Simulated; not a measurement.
# CaO (Lime, Fm-3m): energy less the reference against strain, fitted and tested on a withheld row

System: CaO (Lime, Fm-3m), 1 O and 1 Ca in the cell. From the study “CaO (Lime, Fm-3m) under biaxial strain in the (001) plane”.

Method: DFT PBE, scalar-relativistic, plane waves, PAW; PAW set soft_1. Settings shared by all rows: cutoff 420 eV, 8×8×8 k-mesh. Only the zone centre was solved, so an instability at another wavevector cannot show here.

Stress is positive in compression; energies are extrapolated to zero smearing, and E0 is that at rest; the axis is the normal of the plane; the edges not held and the atoms are relaxed in each cell.

The table, with one value held back:

| strain (%) | energy less the reference (meV/atom) |
| --- | --- |
| -4 | 37.74 |
| -3 | 20.28 |
| -2 | 8.61 |
| -1 | 2.05 |
| 0 | 0.00 |
| 1 | 1.90 |
| 2 | ? |
| 3 | 15.80 |
| 4 | 26.94 |

Q: Fit the rows given and predict the energy less the reference at strain = 2 %.

**Law.** Counted from rest, the energy starts with the square of the strain, and a cubic term holds the first anharmonic part. In symbols, E = c2 x² + c3 x³, x in %, with energy less the reference in meV/atom.

**Fit.** Least squares on 7 rows gives c2 = 2.0163 and c3 = -0.084054.

| strain (%) | computed | fit | computed − fit |
| --- | --- | --- | --- |
| -4 | 37.74 | 37.640 | 0.100 |
| -3 | 20.28 | 20.416 | -0.136 |
| -2 | 8.61 | 8.738 | -0.128 |
| -1 | 2.05 | 2.100 | -0.050 |
| 1 | 1.90 | 1.932 | -0.032 |
| 3 | 15.80 | 15.877 | -0.077 |
| 4 | 26.94 | 26.881 | 0.059 |

The cubic term is negative, so stretching costs less than compression of the same size.

**Prediction.** At strain = 2 % the law predicts 7.393 meV/atom. The computed value is 7.31 meV/atom, 0.083 below the prediction. The row lies between fitted rows, so this is an interpolation. The miss is about equal to the rms residual of the fit, 0.091.

Wall times in the study that this comes from, which may hold more runs than are used here (PBE, CaO, 2 atoms, k-mesh 8×8×8, cutoff 420 eV), all on 4 threads of Arm Neoverse V1, shared host:

| run | runs | wall time |
| --- | --- | --- |
| cell relaxation | 10 | 0.92 to 2.9 s each |
| DFPT phonons | 9 | 6.7 to 18 s each |

[Hosts, paths, dates, database ids (printed as entryN), source tags and the programs' standing remarks are cut or masked in the printed files.]
